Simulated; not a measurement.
# MgO (Fm-3m): Zn_Mg, q = 0

One charge state (0) of a substitutional impurity in MgO (Fm-3m), run in a cell of 54 host atoms with 1 Mg taken out and 1 Zn put in.

Program: an electronic-structure code. Level of theory: plane-wave PAW DFT, r2SCAN; relaxation and single points of a defect supercell. Results are calculated unless marked as measured.

## Step 1: Set-up

The cell holds 54 atoms: 26 Mg, 27 O and 1 Zn. Its edges and angles: a = 8.925 Å, b = 8.925 Å, c = 8.925 Å, α = 60.0°, β = 60.0°, γ = 60.0°. It derives from MgO (space group Fm-3m). Nearest the centre at fractional (0.667, 0.667, 0.333): Zn51 at 0.00 Å, O28 at 2.10 Å, O44 at 2.10 Å, O32 at 2.10 Å, O34 at 2.10 Å, O46 at 2.10 Å, O50 at 2.10 Å, Mg9 at 2.98 Å.

Screening for the image-charge correction: ε∞ = 3.24, ε0 = 10.37, from a response run on this crystal (DFPT, PBEsol) at that run's own cell.

The cell's shortest repeat is 8.9 Å.

## Step 2: Relaxation, r2SCAN

Each atom starts 0.05 Å or so off its site in a random direction: a symmetric start keeps its symmetry, and would miss off-centre moves and Jahn–Teller distortions. Forces are taken at one point at (¼, ¼, ¼).

File q0.relax/input.yaml:

```yaml
crystal:
  lattice:
    - [0.0, 6.31124291, 6.31124291]
    - [6.31124291, 0.0, 6.31124291]
    - [6.31124291, 6.31124291, 0.0]
  atoms:
    - { symbol: Mg, position: [0.0, 0.0, 0.0] }
    - { symbol: O, position: [0.16666667, 0.16666667, 0.16666667] }
    - { symbol: Mg, position: [0.0, 0.0, 0.33333333] }
    - { symbol: O, position: [0.16666667, 0.16666667, 0.5] }
    - { symbol: Mg, position: [0.0, 0.0, 0.66666667] }
    - { symbol: O, position: [0.16666667, 0.16666667, 0.83333333] }
    - { symbol: Mg, position: [0.0, 0.33333333, 0.0] }
    - { symbol: O, position: [0.16666667, 0.5, 0.16666667] }
    - { symbol: Mg, position: [0.0, 0.33333333, 0.33333333] }
    - { symbol: O, position: [0.16666667, 0.5, 0.5] }
    - { symbol: Mg, position: [0.0, 0.33333333, 0.66666667] }
    - { symbol: O, position: [0.16666667, 0.5, 0.83333333] }
    - { symbol: Mg, position: [0.0, 0.66666667, 0.0] }
    - { symbol: O, position: [0.16666667, 0.83333333, 0.16666667] }
    - { symbol: Mg, position: [0.0, 0.66666667, 0.33333333] }
    - { symbol: O, position: [0.16666667, 0.83333333, 0.5] }
    - { symbol: Mg, position: [0.0, 0.66666667, 0.66666667] }
    - { symbol: O, position: [0.16666667, 0.83333333, 0.83333333] }
    - { symbol: Mg, position: [0.33333333, 0.0, 0.0] }
    - { symbol: O, position: [0.5, 0.16666667, 0.16666667] }
    - { symbol: Mg, position: [0.33333333, 0.0, 0.33333333] }
    - { symbol: O, position: [0.5, 0.16666667, 0.5] }
    - { symbol: Mg, position: [0.33333333, 0.0, 0.66666667] }
    - { symbol: O, position: [0.5, 0.16666667, 0.83333333] }
    - { symbol: Mg, position: [0.33333333, 0.33333333, 0.0] }
    - { symbol: O, position: [0.5, 0.5, 0.16666667] }
    - { symbol: Mg, position: [0.33333333, 0.33333333, 0.33333333] }
    - { symbol: O, position: [0.5, 0.5, 0.5] }
    - { symbol: Mg, position: [0.33333333, 0.33333333, 0.66666667] }
    - { symbol: O, position: [0.5, 0.5, 0.83333333] }
    - { symbol: Mg, position: [0.33333333, 0.66666667, 0.0] }
    - { symbol: O, position: [0.5, 0.83333333, 0.16666667] }
    - { symbol: Mg, position: [0.33333333, 0.66666667, 0.33333333] }
    - { symbol: O, position: [0.5, 0.83333333, 0.5] }
    - { symbol: Mg, position: [0.33333333, 0.66666667, 0.66666667] }
    - { symbol: O, position: [0.5, 0.83333333, 0.83333333] }
    - { symbol: Mg, position: [0.66666667, 0.0, 0.0] }
    - { symbol: O, position: [0.83333333, 0.16666667, 0.16666667] }
    - { symbol: Mg, position: [0.66666667, 0.0, 0.33333333] }
    - { symbol: O, position: [0.83333333, 0.16666667, 0.5] }
    - { symbol: Mg, position: [0.66666667, 0.0, 0.66666667] }
    - { symbol: O, position: [0.83333333, 0.16666667, 0.83333333] }
    - { symbol: Mg, position: [0.66666667, 0.33333333, 0.0] }
    - { symbol: O, position: [0.83333333, 0.5, 0.16666667] }
    - { symbol: Mg, position: [0.66666667, 0.33333333, 0.33333333] }
    - { symbol: O, position: [0.83333333, 0.5, 0.5] }
    - { symbol: Mg, position: [0.66666667, 0.33333333, 0.66666667] }
    - { symbol: O, position: [0.83333333, 0.5, 0.83333333] }
    - { symbol: Mg, position: [0.66666667, 0.66666667, 0.0] }
    - { symbol: O, position: [0.83333333, 0.83333333, 0.16666667] }
    - { symbol: Zn, position: [0.66666667, 0.66666667, 0.33333333] }
    - { symbol: O, position: [0.83333333, 0.83333333, 0.5] }
    - { symbol: Mg, position: [0.66666667, 0.66666667, 0.66666667] }
    - { symbol: O, position: [0.83333333, 0.83333333, 0.83333333] }
  host:
    repeats: [3, 3, 3]
    atoms:
      - { symbol: Mg, position: [0.0, 0.0, 0.0] }
      - { symbol: O, position: [0.5, 0.5, 0.5] }
basis:
  ecutwfc: 500
  xc_grid: 2
hamiltonian:
  xc: r2scan
  pseudopotentials: { kind: paw, paw: { folder: soft_1 } }
kpoints:
  mp_grid: { grid: [1, 1, 1], shift: [0.25, 0.25, 0.25] }
scf:
  occupations: { method: fixed }
  max_iter: 100
output:
  forces: true
  charged_corrections:
    epsilon: 3.24
    static_epsilon: 10.37
    defect_position: [0.666667, 0.666667, 0.333333]
relax:
  f_tol: 0.02
  max_steps: 80
  random_displacement: { amplitude: 0.05, seed: 6687 }
checkpoint:
  write: "../q0.relax.run"
  compress: false
  write_wavefunctions: true
  write_every: 100000
```

The run is started by

```bash
$ dft run input.yaml --threads 4 --pin off --max-ram 7536MiB --backend cpu --events-out ev --progress --plain --runs-dir out
```

Numbers of over 12 decimals in the logs are rounded to 6 here.

Log:

```text
[... repeated set-up lines and file paths are left out, and long positions are rounded to six places ...]
Engine: dft, x86_64-unknown-linux-gnu
Pseudopotentials: kind: paw
Pseudopotential: Mg, paw, valence charge 10, recommended cutoff 500 eV (meta_gga), soft_1/Mg.paw
Pseudopotential: O, paw, valence charge 6, recommended cutoff 500 eV (meta_gga), soft_1/O.paw
Pseudopotential: Zn, paw, valence charge 12, recommended cutoff 500 eV (meta_gga), soft_1/Zn.paw
Functional definition: r2SCAN
  parameter k0 = 0.174
  parameter k1 = 0.065
  parameter a1 = 4.9479
  exchange = r2scan_x(k0 = k0, k1 = k1, a1 = a1)
  correlation = r2scan_c
Crystal: 54 atoms, lattice volume = 502.776 Å³
Basis set: ecut = 500 eV, 12675 PW (Γ), exchange–correlation on 144×144×144 points (8 copies of the dense FFT grid, shifted against one another)
Bands: 271, of which v1, the nominal top of the filled ones, is band 217 counted from 1 (216 counted from 0)
Symmetry: 1 space group operations
k-points: 1
Non-local potential: Mg, projectors of the file, l = 0: 3, l = 1: 2, l = 2: 1
Non-local potential: O, projectors of the file, l = 0: 2, l = 1: 2, l = 2: 1
Non-local potential: Zn, projectors of the file, l = 0: 2, l = 1: 2, l = 2: 3, l = 3: 1
PAW form: soft (Blöchl's): semilocal exchange-correlation on the pseudo side does not see the compensation charge
PAW frozen core: Mg, regenerated for the run's functional (the file was generated under x = pbe(κ = 0.804, μ = 0.219515), c = pbe(β = 0.066725))
PAW frozen core: O, regenerated for the run's functional (the file was generated under x = pbe(κ = 0.804, μ = 0.219515), c = pbe(β = 0.066725))
PAW frozen core: Zn, regenerated for the run's functional (the file was generated under x = pbe(κ = 0.804, μ = 0.219515), c = pbe(β = 0.066725))
PAW one-centre angular grid: Mg, 302 points (default); XC on 224 Gauss nodes
PAW one-centre angular grid: O, 302 points (default); XC on 160 Gauss nodes
PAW one-centre angular grid: Zn, 590 points (default); XC on 160 Gauss nodes
Initial density: superposition of atomic densities (chi_scale 0.1, normalization cell, long waves kept (reshape's long-wave potential 0.04 eV rms))
Initial wavefunctions: pseudopotential atomic-orbital guess
Functional: x = r2scan, c = r2scan; τ floored in thin density (d = 2e-4 eV/Å³)
SCF iter   1: F=—  HF=-68838.700470 eV  |F-HF|=—  |Δ(HF+E_count)|=         —  Δρ=8.26e-2  dr2=1.81e1  dr2_τ=1.91e0  ethr=3.10e-3  ⟨swp⟩=4.0  Hψ=803  notcnv=0  defer=52
preconditioner: auto → Resta (q_TF=auto, 2.662 Å⁻¹)  ε∞=3.1  [insulator: Δε(μ)=5.086 eV  Ē_g=17.052 eV  n_scr=168 (ndim 8)  ℏωp=24.9 eV  f_vac=0.000  ε∞_Penn≈3.1]
SCF iter   2: F=—  HF=-68845.520682 eV  |F-HF|=—  |Δ(HF+E_count)|=    6.82e0  Δρ=4.05e-2  dr2=5.10e0  dr2_τ=2.54e-1  ethr=3.10e-3  ⟨swp⟩=2.0  Hψ=489  notcnv=0  defer=46
SCF iter   3: F=—  HF=-68849.122018 eV  |F-HF|=—  |Δ(HF+E_count)|=    3.60e0  Δρ=1.37e-2  dr2=4.91e-1  dr2_τ=4.01e-2  ethr=1.18e-3  ⟨swp⟩=2.0  Hψ=436  notcnv=0  defer=51
SCF iter   4: F=—  HF=-68849.243113 eV  |F-HF|=—  |Δ(HF+E_count)|=   1.21e-1  Δρ=5.48e-3  dr2=8.31e-2  dr2_τ=3.76e-3  ethr=1.13e-4  ⟨swp⟩=3.0  Hψ=380  notcnv=0  defer=52
SCF iter   5: F=—  HF=-68849.246422 eV  |F-HF|=—  |Δ(HF+E_count)|=   3.31e-3  Δρ=1.34e-3  dr2=6.31e-3  dr2_τ=2.97e-4  ethr=1.91e-5  ⟨swp⟩=3.0  Hψ=380  notcnv=0  defer=52
SCF iter   6: F=—  HF=-68849.250428 eV  |F-HF|=—  |Δ(HF+E_count)|=   4.01e-3  Δρ=4.73e-4  dr2=6.64e-4  dr2_τ=1.02e-4  ethr=1.45e-6  ⟨swp⟩=2.0  Hψ=338  notcnv=0  defer=52
SCF iter   7: F=—  HF=-68849.250613 eV  |F-HF|=—  |Δ(HF+E_count)|=   1.86e-4  Δρ=1.30e-4  dr2=4.49e-5  dr2_τ=2.04e-6  ethr=1.53e-7  ⟨swp⟩=2.0  Hψ=337  notcnv=0  defer=52
SCF iter   8: F=-68849.250666 eV  HF=-68849.250669 eV  |F-HF|=3.05e-6  |Δ(HF+E_count)|=   5.54e-5  Δρ=5.11e-5  dr2=7.40e-6  dr2_τ=8.81e-7  ethr=2.30e-9  ⟨swp⟩=4.0  Hψ=822  notcnv=0
SCF 1 converged in 8 iterations: F = -68849.250666 eV  dr2 = 7.40e-6
  greatest PAW one-centre occupation: 1.000 electrons in one spin orbital (limit 2), on the Mg atom at site 18 (counted from 0), in its partial waves of l = 0
relax step   1: F+E_penalty+E_count = -68849.25066577 eV  Δ(F+E_penalty+E_count) = +0.000e0 eV  max|allowed force component| = 8.888e-1 eV/Å  Δτ_max = 0.0000 Å  (8 SCF iters, dr2 threshold 1.00e-5 eV, accepted)
[... the SCF cycles and remarks between the steps are left out from here to the last step ...]
relax step   2: F+E_penalty+E_count = -68849.80733627 eV  Δ(F+E_penalty+E_count) = -5.567e-1 eV  max|allowed force component| = 5.712e-1 eV/Å  Δτ_max = 0.0472 Å  (6 SCF iters, dr2 threshold 4.94e-5 eV, accepted)
relax step   3: F+E_penalty+E_count = -68850.06173915 eV  Δ(F+E_penalty+E_count) = -2.544e-1 eV  max|allowed force component| = 2.474e-2 eV/Å  Δτ_max = 0.0479 Å  (6 SCF iters, dr2 threshold 2.04e-5 eV, accepted)
relax step   4: F+E_penalty+E_count = -68850.06174523 eV  Δ(F+E_penalty+E_count) = -6.076e-6 eV  max|allowed force component| = 2.473e-2 eV/Å  Δτ_max = 0.0000 Å  (3 SCF iters, accepted)
relax step   5: F+E_penalty+E_count = -68850.06166210 eV  Δ(F+E_penalty+E_count) = +8.313e-5 eV  max|allowed force component| = 2.323e-2 eV/Å  Δτ_max = 0.0052 Å  (6 SCF iters, rejected (line search))
SCF iter   1: F=—  HF=-68850.061540 eV  |F-HF|=—  |Δ(HF+E_count)|=         —  Δρ=2.56e-4  dr2=1.57e-4  dr2_τ=2.55e-3  ethr=3.18e-7  ⟨swp⟩=4.0  Hψ=487  notcnv=0  defer=52
SCF iter   2: F=—  HF=-68850.061452 eV  |F-HF|=—  |Δ(HF+E_count)|=   8.79e-5  Δρ=1.42e-4  dr2=5.33e-5  dr2_τ=4.84e-6  ethr=3.62e-8  ⟨swp⟩=2.0  Hψ=403  notcnv=0  defer=52
SCF iter   3: F=—  HF=-68850.062038 eV  |F-HF|=—  |Δ(HF+E_count)|=   5.86e-4  Δρ=3.60e-5  dr2=3.85e-6  dr2_τ=9.72e-7  ethr=1.23e-8  ⟨swp⟩=2.0  Hψ=443  notcnv=0  defer=45
SCF iter   4: F=—  HF=-68850.062039 eV  |F-HF|=—  |Δ(HF+E_count)|=   9.70e-7  Δρ=1.28e-5  dr2=3.61e-7  dr2_τ=6.80e-8  ethr=8.87e-10  ⟨swp⟩=2.0  Hψ=339  notcnv=0  defer=45
SCF iter   5: F=-68850.062040 eV  HF=-68850.062039 eV  |F-HF|=4.19e-8  |Δ(HF+E_count)|=   2.68e-7  Δρ=5.82e-6  dr2=8.05e-8  dr2_τ=7.93e-9  ethr=2.30e-11  ⟨swp⟩=4.0  Hψ=795  notcnv=0
SCF 6 converged in 5 iterations: F = -68850.062040 eV  dr2 = 8.05e-8
relax step   6: F+E_penalty+E_count = -68850.06203950 eV  Δ(F+E_penalty+E_count) = -2.943e-4 eV  max|allowed force component| = 4.099e-3 eV/Å  Δτ_max = 0.0026 Å  (5 SCF iters, accepted)
NSCF: frozen V_eff on 1 k-points
the band table was solved once a step of the walk had ended and its energy, with any forces and stress, was formed, with the checks that follow a solve (1116 applications of the Hamiltonian). They found nothing against the state; [...]
iter 1 solved again at ethr=1.86e-11 eV; its pass at ethr=3.10e-3 eV (dr2=8.05e-8 eV) is discarded
SCF iter   1: F=—  HF=-68850.062039 eV  |F-HF|=—  |Δ(HF+E_count)|=         —  Δρ=5.82e-6  dr2=8.04e-8  dr2_τ=7.93e-9  ethr=1.86e-11  ⟨swp⟩=1.0  Hψ=753  notcnv=0
SCF iter   2: F=-68850.062040 eV  HF=-68850.062040 eV  |F-HF|=2.22e-8  |Δ(HF+E_count)|=   3.99e-8  Δρ=3.24e-6  dr2=2.62e-8  dr2_τ=2.59e-9  ethr=1.85e-11  ⟨swp⟩=3.0  Hψ=605  notcnv=0
SCF 7 converged in 2 iterations: F = -68850.062040 eV  dr2 = 2.62e-8
NSCF: frozen V_eff on 1 k-points
the band table was solved once a step of the walk had ended and its energy, with any forces and stress, was formed, with the checks that follow a solve (794 applications of the Hamiltonian). They found nothing against the state; [...]
SCF converged after 2 iterations
Free energy (F): -68850.062040 eV
Harris-Foulkes:  -68850.062040 eV  (|F-HF|=2.22e-8)
Internal energy: -68850.062040 eV  (E = F + TS)
E sigma→0 (E₀):  -68850.062040 eV
Fermi energy:    7.866886 eV
--- Per-component energies (eV) ---
  E_band       = -8047.433111
  E_kinetic    = 6677.442476
  E_local      = -45967.914506  (includes V_loc(G=0)·N_el)
  E_nonlocal   = 7299.734846
  E_hartree    = 15359.278693
  E_xc         = -2707.492103
  E_vxc        = -3850.169124  (∫ρ·V_xc dr)
  E_paw        = -14285.390561  (= ΣΔE_a)
  E_vpaw       = -3169.901810  (= ΣTr[D̂ρ^β])
  E_aug_tail   = 0.007831  (compensation charges beyond the density's cutoff)
  E_vtau       = 244.808408  (kinetic-family band-sum trace: ∫τ·v_τ [+ j·A + Jᵃ·Aᵃ] dr)
  E_ewald      = -35224.002280
  E_core_change = -1.726437  (= ΣΔE_core)
  E_smearing   = -0.000000  (= −TS)
  E_closure    = -0.000000  (closes the sum)
  Σ components = -68850.062040   (vs F -68850.062040, Δ=0.00e0)
--- Forces (eV/Å), atoms counted from 1 ---
  atom   1  Mg     0.00178995     0.00325679     0.00157046
  atom   2  O      0.00012953     0.00035833     0.00175891
  [... 25 atoms left out ...]
  atom  28  O      0.00148130     0.00132630     0.00050588
  [... 3 atoms left out ...]
  atom  32  O      0.00136274     0.00248783    -0.00016539
  [... 1 atom left out ...]
  atom  34  O     -0.00181121    -0.00003792    -0.00243589
  atom  35  Mg    -0.00022403     0.00200863     0.00152632
  [... 8 atoms left out ...]
  atom  44  O     -0.00146892     0.00305970     0.00224519
  [... 1 atom left out ...]
  atom  46  O     -0.00222366     0.00239290    -0.00017602
  atom  47  Mg    -0.00152677     0.00071558    -0.00170904
  [... 2 atoms left out ...]
  atom  50  O     -0.00261036     0.00055766     0.00130348
  atom  51  Zn     0.00020973    -0.00205769     0.00143495
  [... 1 atom left out ...]
  atom  53  Mg     0.00250180     0.00091422     0.00159365
  [... 1 atom left out ...]
  max |Σ_I F_I| component: 4.32e-2 eV/Å
--- Band table (eV) ---
  k-point 0: bands = ["-67.1697", "-67.1674", "-67.1670", "-67.1665", [... 263 left out ...] "21.2002", "21.2954", "21.4540", "21.5106"]
--- Relaxed structure (6 steps of the walk, 5 accepted, 0 SCFs on fresh bases) ---
  F+E_penalty+E_count = -68850.06203950 eV   max|allowed force component| = 4.099e-3 eV/Å
  atoms:
    - { symbol: Mg, position: [0.001336, -0.000149, -0.000534] }
    - { symbol: O, position: [0.167562, 0.166079, 0.166595] }
    [... 25 atoms left out ...]
    - { symbol: O, position: [0.498974, 0.497489, 0.501620] }
    [... 3 atoms left out ...]
    - { symbol: O, position: [0.498978, 0.834445, 0.164647] }
    [... 1 atom left out ...]
    - { symbol: O, position: [0.499217, 0.834686, 0.501848] }
    - { symbol: Mg, position: [0.334395, 0.666070, 0.666436] }
    [... 8 atoms left out ...]
    - { symbol: O, position: [0.835901, 0.497506, 0.164681] }
    [... 1 atom left out ...]
    - { symbol: O, position: [0.836145, 0.497745, 0.501848] }
    - { symbol: Mg, position: [0.667573, 0.332914, 0.666440] }
    [... 2 atoms left out ...]
    - { symbol: O, position: [0.836144, 0.834672, 0.164921] }
    - { symbol: Zn, position: [0.667558, 0.666056, 0.333295] }
    [... 1 atom left out ...]
    - { symbol: Mg, position: [0.667621, 0.666105, 0.666416] }
    [... 1 atom left out ...]
```

Elapsed: 79 s, on 4 threads of Intel Xeon Platinum 8259CL at 2.50GHz (Skylake/Cascade Lake), shared host; peak memory 1.6 GiB.

The steps of the relaxation:

```
step  energy less that of the first step (eV)  largest force component (eV/Å)
   1                                   0.0000                          0.8888
   2                                  -0.5567                          0.5712
   3                                  -0.8111                          0.0247
   4                                  -0.8111                          0.0247
   5                                  -0.8110                          0.0232
   6                                  -0.8114                          0.0041
```

Relaxation step 5 was tried and not accepted.

The atoms that moved most (Å, from the sites as typed, ahead of the random displacement, the mean shift of all atoms taken out):

```csv
atom,dx,dy,dz,length
O32,-0.002,-0.024,-0.001,0.025
O34,0.024,0.001,0.002,0.024
O28,-0.001,-0.002,-0.024,0.024
O50,0.002,0.001,0.024,0.024
O46,0.002,0.024,0.002,0.024
O44,-0.024,-0.002,-0.002,0.024
Mg29,0.000,0.000,-0.006,0.006
Mg1,0.000,0.000,0.005,0.005
```

The largest force component ends at 0.0041 eV/Å, within the tolerance of 0.02 eV/Å. The energy fell by 0.81 eV, counted from the randomly displaced start.

Neighbours of Zn51 at the end:

```
atom  distance (Å)
 O46         2.128
 O28         2.128
 O44         2.128
 O34         2.128
 O50         2.128
 O32         2.128
Mg47         2.973
Mg35         2.974
 Mg9         2.974
Mg45         2.974
Mg21         2.974
Mg53         2.974
Mg37         2.974
Mg13         2.974
Mg33         2.974
Mg39         2.974
```

[end of part 1 of 2]

[Logs are printed without paths, hosts, clocks, repeated set-up lines and the standing remarks that a program may print on its own settings, such as how far it seeks lower states.]

[Hosts, paths, dates, database ids (printed as entryN), source tags and the programs' standing remarks are cut or masked in the printed files.]

[A defect's name tells the site on which it was built; relaxed atoms can leave that site.]

[For some hosts the program warned that the k-mesh of the response run may be too coarse for force constants and the static dielectric constant; such warnings are not shown here.]
